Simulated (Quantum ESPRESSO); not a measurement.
# HgS (Cinnabar): zone-centre phonons, part 3 of 3

Aim: the zone-centre modes of HgS (Cinnabar).

Quantum ESPRESSO 7.5; DFT LDA, scalar-relativistic, plane waves, GBRV ultrasoft pseudopotentials.

So far. Step 5 (Zone-centre response): The acoustic modes at Γ come out as far as 5.5 cm⁻¹ from zero, where they should vanish, a small numerical error; the Born charges miss their sum rule by 0.32 e, too much: mesh or cutoff is short for the field response. Step 6 (Zone-centre analysis): The rule moves no optical mode by more than 0.1 cm⁻¹. The relaxed cell has a = 4.047, c = 9.300 Å (conventional setting).

### 7. Sum rules set otherwise: a sum rule for molecules or wires on a crystal

This rule also removes rotations, which suits molecules and not a crystal; it is tried to see the harm.

Input file dynmat.in:

```
 &input
    fildyn='g.dyn',
    asr='zero-dim',
    fileig='dynmat.eig',
    lperm=.true.,
 /
```

Launch:

```sh
dynmat.x -in dynmat.in > dynmat.out
```

Output:

```text
[banner, memory and clock lines left out]
Program DYNMAT v.7.5

     Reading Dynamical Matrix from file g.dyn
     ...Force constants read
     ...epsilon and Z* read
     Acoustic Sum Rule: || Z*(ASR) - Z*(orig)|| =    2.102465E+00
     Acoustic Sum Rule: ||dyn(ASR) - dyn(orig)||=    5.226759E-01
     A direction for q was not specified:TO-LO splitting will be absent

     Polarizability (A^3 units)
     multiply by 0.234583 for Clausius-Mossotti correction
        92.580395    0.000000    0.000000
         0.000000   92.580395    0.000000
         0.000000   -0.000000  123.168517

     IR activities are in (D/A)^2/amu units

# mode   [cm-1]    [THz]      IR
    1     -0.00   -0.0000    0.0000
    2     -0.00   -0.0000    0.0000
    3     -0.00   -0.0000    0.0000
    4     -0.00   -0.0000    0.0000
    5      0.00    0.0000    0.0000
    6      0.00    0.0000    0.0000
    7     41.39    1.2410    0.2390
    8     61.56    1.8454    0.3480
    9     67.41    2.0208    0.4346
   10     85.80    2.5722    1.1013
   11    113.63    3.4066    7.5946
   12    119.44    3.5807    7.1382
   13    165.44    4.9598    0.9705
   14    217.54    6.5218    7.4022
   15    258.31    7.7440    0.9712
   16    308.58    9.2510    2.2185
   17    322.41    9.6655    2.7029
   18    329.21    9.8694    6.5609

Electronic dielectric permittivity tensor (relative, adimensional)
         9.817556    0.000000    0.000000
         0.000000    9.817556    0.000000
         0.000000   -0.000000   12.730834

 ... with zone-center polar mode contributions
        18.550314    0.271841    3.218637
         0.271841   20.574123   -2.041993
         3.218637   -2.041993   23.654034

  6) =       0.000001 [THz] =       0.000039 [cm-1]
[end of the log left out, with the tail of the file of modes that dynmat.x writes under the same name]
```

Wall time 0.46 s (1 thread of Arm Neoverse V1, shared host).

The run ended normally, but on settings that are not sound.

The fault: a sum rule for molecules or wires on a crystal; 3 optical modes are projected out to zero frequency, as if they were rotations, and the static dielectric tensor is spoilt.

For a crystal the rule has to be 'simple' or 'crystal'.

Zone-centre frequencies as printed; negative means imaginary. Modes:

| mode | frequency (cm⁻¹) |
| --- | --- |
| 1 | 0 |
| 2 | 0 |
| 3 | 0 |
| 4 | 0 |
| 5 | 0 |
| 6 | 0 |
| 7 | 41.39 |
| 8 | 61.56 |
| 9 | 67.41 |
| 10 | 85.8 |
| 11 | 113.6 |
| 12 | 119.4 |
| 13 | 165.4 |
| 14 | 217.5 |
| 15 | 258.3 |
| 16 | 308.6 |
| 17 | 322.4 |
| 18 | 329.2 |

### 8. Sum rules set otherwise (asr simple)

The rule can be imposed in more than one way; the choices should agree where the raw error is small.

Input file dynmat.in:

```
 &input
    fildyn='g.dyn',
    asr='simple',
    fileig='dynmat.eig',
    lperm=.true.,
 /
```

Launch:

```sh
dynmat.x -in dynmat.in > dynmat.out
```

Output:

```text
[banner, memory and clock lines left out]
Program DYNMAT v.7.5

     Reading Dynamical Matrix from file g.dyn
     ...Force constants read
     ...epsilon and Z* read
     A direction for q was not specified:TO-LO splitting will be absent
     Max |d(i,j)-d*(j,i)| =  0.000011
     Max |d(i,j)-d*(j,i)|/|d(i,j)|:   0.0071%

     Polarizability (A^3 units)
     multiply by 0.234583 for Clausius-Mossotti correction
        92.580395    0.000000    0.000000
         0.000000   92.580395    0.000000
         0.000000   -0.000000  123.168517

     IR activities are in (D/A)^2/amu units

# mode   [cm-1]    [THz]      IR
    1     -0.01   -0.0002    0.0000
    2     -0.00   -0.0001    0.0000
    3     -0.00   -0.0001    0.0000
    4     33.70    1.0102    0.6649
    5     41.90    1.2562    0.0000
    6     43.84    1.3144    0.1426
    7     43.84    1.3144    0.1426
    8     84.94    2.5465    1.1018
    9     84.94    2.5465    1.1018
   10    120.73    3.6193    6.3485
   11    120.73    3.6193    6.3485
   12    121.79    3.6513    8.1310
   13    239.17    7.1700    0.0000
   14    266.98    8.0039    2.3163
   15    266.98    8.0039    2.3163
   16    325.83    9.7683    2.0156
   17    325.83    9.7683    2.0156
   18    329.76    9.8860    7.1123

Electronic dielectric permittivity tensor (relative, adimensional)
         9.817556    0.000000    0.000000
         0.000000    9.817556    0.000000
         0.000000   -0.000000   12.730834

 ... with zone-center polar mode contributions
        21.358382   -0.000000   -0.000000
        -0.000000   21.358379   -0.000003
        -0.000000   -0.000003   32.113543

[end of the log left out, with the tail of the file of modes that dynmat.x writes under the same name]
```

The job ended after 0.46 s (1 thread).

Numbers from this step:

- highest optical zone-centre mode (no LO-TO term): 329.8 cm⁻¹
- lowest optical zone-centre mode: 33.7 cm⁻¹
- mean static dielectric constant: 24.94

Zone-centre frequencies as printed; negative means imaginary. Modes:

| mode | frequency (cm⁻¹) |
| --- | --- |
| 1 | -0.01 |
| 2 | 0 |
| 3 | 0 |
| 4 | 33.7 |
| 5 | 41.9 |
| 6 | 43.84 |
| 7 | 43.84 |
| 8 | 84.94 |
| 9 | 84.94 |
| 10 | 120.7 |
| 11 | 120.7 |
| 12 | 121.8 |
| 13 | 239.2 |
| 14 | 267 |
| 15 | 267 |
| 16 | 325.8 |
| 17 | 325.8 |
| 18 | 329.8 |

Against the first rule no mode moves by more than 0.6 cm⁻¹.

### 9. The LO-TO splitting (1 0 0)

A longitudinal polar mode sets up a macroscopic field that stiffens it; the term hangs on the direction from which q goes to zero.

Input file dynmat.in:

```
 &input
    fildyn='g.dyn',
    asr='crystal',
    fileig='dynmat.eig',
    q(1)=1.0,
    q(2)=0.0,
    q(3)=0.0,
 /
```

Launch:

```sh
dynmat.x -in dynmat.in > dynmat.out
```

Output:

```text
[banner, memory and clock lines left out]
Program DYNMAT v.7.5

     Reading Dynamical Matrix from file g.dyn
     ...Force constants read
     ...epsilon and Z* read
     Acoustic Sum Rule: || Z*(ASR) - Z*(orig)|| =    1.293634E-01
     Acoustic Sum Rule: ||dyn(ASR) - dyn(orig)||=    6.150036E-04

     Polarizability (A^3 units)
     multiply by 0.234583 for Clausius-Mossotti correction
        92.580395    0.000000    0.000000
         0.000000   92.580395    0.000000
         0.000000   -0.000000  123.168517

     IR activities are in (D/A)^2/amu units

# mode   [cm-1]    [THz]      IR
    1     -0.00   -0.0000    0.0000
    2      0.00    0.0000    0.0000
    3      0.00    0.0000    0.0000
    4     33.20    0.9954    0.6665
    5     41.57    1.2462    0.0000
    6     43.50    1.3041    0.1433
    7     44.68    1.3394    0.0276
    8     84.77    2.5412    1.1061
    9     88.76    2.6611    0.1508
   10    120.55    3.6139    6.3458
   11    121.63    3.6463    8.1313
   12    157.73    4.7285    5.7217
   13    239.07    7.1673    0.0000
   14    266.89    8.0013    2.3161
   15    274.66    8.2342    2.7322
   16    325.78    9.7666    2.0135
   17    329.70    9.8840    7.1104
   18    332.29    9.9617    3.2926

[end of the log left out, with the tail of the file of modes that dynmat.x writes under the same name]
```

Elapsed: 0.46 s, on 1 thread.

This step gave:

- highest mode moved by the LO-TO term: 332.3 cm⁻¹

Zone-centre frequencies as printed; negative means imaginary. Modes:

| mode | frequency (cm⁻¹) |
| --- | --- |
| 1 | 0 |
| 2 | 0 |
| 3 | 0 |
| 4 | 33.2 |
| 5 | 41.57 |
| 6 | 43.5 |
| 7 | 44.68 |
| 8 | 84.77 |
| 9 | 88.76 |
| 10 | 120.5 |
| 11 | 121.6 |
| 12 | 157.7 |
| 13 | 239.1 |
| 14 | 266.9 |
| 15 | 274.7 |
| 16 | 325.8 |
| 17 | 329.7 |
| 18 | 332.3 |

The field moves 5 modes; the highest of them now lies at 332 cm⁻¹, where the highest that moved away lay at 326.

### 10. The LO-TO splitting (0 0 1)

Input file dynmat.in:

```
 &input
    fildyn='g.dyn',
    asr='crystal',
    fileig='dynmat.eig',
    q(1)=0.0,
    q(2)=0.0,
    q(3)=1.0,
 /
```

Launch:

```sh
dynmat.x -in dynmat.in > dynmat.out
```

Output:

```text
[banner, memory and clock lines left out]
Program DYNMAT v.7.5

     Reading Dynamical Matrix from file g.dyn
     ...Force constants read
     ...epsilon and Z* read
     Acoustic Sum Rule: || Z*(ASR) - Z*(orig)|| =    1.293634E-01
     Acoustic Sum Rule: ||dyn(ASR) - dyn(orig)||=    6.150036E-04

     Polarizability (A^3 units)
     multiply by 0.234583 for Clausius-Mossotti correction
        92.580395    0.000000    0.000000
         0.000000   92.580395    0.000000
         0.000000   -0.000000  123.168517

     IR activities are in (D/A)^2/amu units

# mode   [cm-1]    [THz]      IR
    1     -0.00   -0.0000    0.0000
    2     -0.00   -0.0000    0.0000
    3      0.00    0.0000    0.0000
    4     39.45    1.1827    0.1890
    5     41.57    1.2462    0.0000
    6     43.50    1.3041    0.1433
    7     43.50    1.3041    0.1433
    8     84.77    2.5412    1.1061
    9     84.77    2.5412    1.1061
   10    120.55    3.6139    6.3458
   11    120.55    3.6139    6.3458
   12    156.32    4.6862    6.9147
   13    239.07    7.1673    0.0000
   14    266.89    8.0013    2.3161
   15    266.89    8.0013    2.3161
   16    325.78    9.7666    2.0135
   17    325.78    9.7666    2.0135
   18    344.68   10.3332    8.8045

[end of the log left out, with the tail of the file of modes that dynmat.x writes under the same name]
```

Run time: 0.46 s. Hardware: 1 thread.

This step gave:

```yaml
highest_mode_moved_by_the_lo_to_term: 344.7 cm⁻¹
```

Zone-centre frequencies as printed; negative means imaginary. Modes:

| mode | frequency (cm⁻¹) |
| --- | --- |
| 1 | 0 |
| 2 | 0 |
| 3 | 0 |
| 4 | 39.45 |
| 5 | 41.57 |
| 6 | 43.5 |
| 7 | 43.5 |
| 8 | 84.77 |
| 9 | 84.77 |
| 10 | 120.5 |
| 11 | 120.5 |
| 12 | 156.3 |
| 13 | 239.1 |
| 14 | 266.9 |
| 15 | 266.9 |
| 16 | 325.8 |
| 17 | 325.8 |
| 18 | 344.7 |

The field moves 3 modes; the highest of them now lies at 345 cm⁻¹, where the highest that moved away lay at 330.

### 11. Modes along a direction of q (1 1 1)

Input file dynmat.in:

```
 &input
    fildyn='g.dyn',
    asr='crystal',
    fileig='dynmat.eig',
    q(1)=1.0,
    q(2)=1.0,
    q(3)=1.0,
 /
```

Launch:

```sh
dynmat.x -in dynmat.in > dynmat.out
```

Output:

```text
[banners, grids, parts of the stress and lines that vanish by symmetry left out]
[banner, memory and clock lines left out]
Program DYNMAT v.7.5

     Reading Dynamical Matrix from file g.dyn
     ...Force constants read
     ...epsilon and Z* read
     Acoustic Sum Rule: || Z*(ASR) - Z*(orig)|| =    1.293634E-01
     Acoustic Sum Rule: ||dyn(ASR) - dyn(orig)||=    6.150036E-04

     Polarizability (A^3 units)
     multiply by 0.234583 for Clausius-Mossotti correction
        92.580395    0.000000    0.000000
         0.000000   92.580395    0.000000
         0.000000   -0.000000  123.168517

     IR activities are in (D/A)^2/amu units

# mode   [cm-1]    [THz]      IR
    1     -0.00   -0.0000    0.0000
    2     -0.00   -0.0000    0.0000
[...]
17    326.90    9.8002    3.2292
   18    338.65   10.1525    7.3192

[end of the log left out, with the tail of the file of modes that dynmat.x writes under the same name]
```

It took 0.46 s on 1 thread.

Read from the output:

```
highest mode moved by the LO-TO term : 338.6 cm⁻¹
```

Zone-centre frequencies as printed; negative means imaginary. Modes:

| mode | frequency (cm⁻¹) |
| --- | --- |
| 1 | 0 |
| 2 | 0 |
| 3 | 0 |
| 4 | 35.34 |
| 5 | 41.57 |
| 6 | 43.5 |
| 7 | 44.44 |
| 8 | 84.77 |
| 9 | 87.33 |
| 10 | 120.5 |
| 11 | 121.2 |
| 12 | 157.2 |
| 13 | 239.1 |
| 14 | 266.9 |
| 15 | 271.4 |
| 16 | 325.8 |
| 17 | 326.9 |
| 18 | 338.6 |

The field moves 8 modes; the highest of them now lies at 339 cm⁻¹, where the highest that moved away lay at 330.

### 12. Results

| Property | Result |
| --- | --- |
| space group after relaxation | P3_221 |
| volume per atom | 22.0 Å³ |
| gap on the k-mesh | 1.08 eV |
| highest optical zone-centre mode (no LO-TO term) | 329.7 cm⁻¹ |
| lowest optical zone-centre mode | 33.2 cm⁻¹ |
| highest mode moved by the LO-TO term (probably not converged in the k mesh) | 344.7 cm⁻¹ |
| mean high-frequency dielectric constant (probably not converged in the k mesh) | 10.8 |
| largest Born charge in size (third of the trace) (probably not converged in the k mesh) | 2.26 e |
| mean static dielectric constant (probably not converged in the k mesh) | 25.1 |
| imaginary optical modes at the zone centre (no q mesh in this session) | none |

What this shows: At the LDA level the optical modes of HgS (Cinnabar) at the zone centre (no LO-TO term) run from 33 to 330 cm⁻¹. Along the directions run, the highest mode that the macroscopic field moves lies at 345 cm⁻¹. Lattice motion raises the mean dielectric constant from 10.79 to 25.10. The Born charges miss their sum rule by 0.32 e, a sign that the k mesh or the cutoff is short for the field response. ε∞, the Born charges and what follows from them are probably not converged in the k mesh. Of the 15 optical modes, 3 are infrared active alone, 2 are Raman active alone and 10 are both infrared and Raman active. These are harmonic frequencies at zero temperature: anharmonic shifts and linewidths and thermal expansion are left out. Spin-orbit coupling is left out, which can matter for the heavy elements here.

[Host names and launcher messages were left out of these logs when they were recorded.]

[Logs are printed without paths, hosts, clocks, repeated set-up lines and the standing remarks that a program may print on its own settings, such as how far it seeks lower states.]

[Hosts, paths, dates, database ids (printed as entryN), source tags and the programs' standing remarks are cut or masked in the printed files.]
